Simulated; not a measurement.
## HfB2 (P6/mmm): mode 7 B1g against volume, fitted and tested on a withheld row

System: HfB2 (P6/mmm), 2 B and 1 Hf in the cell. From the study “HfB2 (P6/mmm): zone-centre modes under pressure”.

Method: DFT LDA, scalar-relativistic, plane waves, PAW; PAW set soft_1. Settings shared by all rows: cutoff 420 eV. These are harmonic frequencies at zero temperature: anharmonic shifts, linewidths and thermal expansion are left out. Spin-orbit coupling is left out, which can matter for the heavy elements here. The PAW files were made for PBE; the program adapts parts of them to the functional of the run, but their partial waves stay those of PBE, an approximation that was not tested in this session. Only the zone centre was solved, so an instability at another wavevector cannot show here.

Each mode is tracked from rest by its pattern, and modes that stay within 0.3 cm⁻¹ of each other stand once; shape and atoms are relaxed in each cell where symmetry leaves them free; all runs use 15×15×12 k points and Methfessel-Paxton smearing of 0.2 eV.

Results; the value marked ? is withheld:

| volume (Å³/atom) | mode 7 B1g (cm⁻¹) |
| --- | --- |
| 8.5609 | 647.5 |
| 8.7512 | 631.8 |
| 8.9414 | 616.5 |
| 9.1317 | 601.6 |
| 9.3219 | 587.0 |
| 9.417 | ? |
| 9.5121 | 572.8 |
| 9.7024 | 558.8 |
| 9.8926 | 545.3 |
| 10.083 | 532.0 |

What mode 7 B1g should the row at volume = 9.417 Å³/atom hold? Fit a suitable law to the other rows.

**Law.** A mode obeys ln ω = const − γ ln V where its Grüneisen parameter γ is constant; over this range γ drifts, so a cubic in u = ln(V/9.417) is fitted. In symbols, ln ω = c0 + c1 u + c2 u² + c3 u³, with mode 7 B1g in cm⁻¹.

**Fit.** Least squares on 9 rows gives c0 = 6.36275, c1 = -1.2163, c2 = -0.63297 and c3 = -0.19734.

| volume (Å³/atom) | ln ω | computed | fit | computed − fit |
| --- | --- | --- | --- | --- |
| 8.5609 | 6.4731 | 647.5 | 647.49 | 0.01 |
| 8.7512 | 6.4486 | 631.8 | 631.82 | -0.02 |
| 8.9414 | 6.4241 | 616.5 | 616.53 | -0.03 |
| 9.1317 | 6.3996 | 601.6 | 601.59 | 0.01 |
| 9.3219 | 6.3750 | 587.0 | 587.00 | 0.00 |
| 9.5121 | 6.3505 | 572.8 | 572.76 | 0.04 |
| 9.7024 | 6.3258 | 558.8 | 558.84 | -0.04 |
| 9.8926 | 6.3013 | 545.3 | 545.26 | 0.04 |
| 10.083 | 6.2766 | 532.0 | 531.99 | 0.01 |

At u = 0 the slope gives γ = −c1 = 1.22, and γ changes by −2 c2 = 1.27 per unit of ln V.

**Prediction.** At volume = 9.417 Å³/atom, the fit gives ln ω = 6.3628, so the law predicts 579.84 cm⁻¹. The computed value is 579.8 cm⁻¹, within one unit of its last digit of the prediction. The row lies between fitted rows, so this is an interpolation.

Measured cost of this study's runs, whether or not they are used above (LDA, HfB2, 3 atoms, cutoff 420 eV), all on 4 threads of Intel Xeon Platinum 8581C at 2.10GHz (Emerald Rapids), shared host:

| run | k-mesh | runs | wall time |
| --- | --- | --- | --- |
| cell relaxation | 9×9×6 | 1 | 1.7 s |
| cell relaxation | 15×15×12 | 11 | 3 to 4.8 s each |
| DFPT phonons | 15×15×12 | 10 | 17 to 25 s each |

[Hosts, paths, dates, database ids (printed as entryN), source tags and the programs' standing remarks are cut or masked in the printed files.]
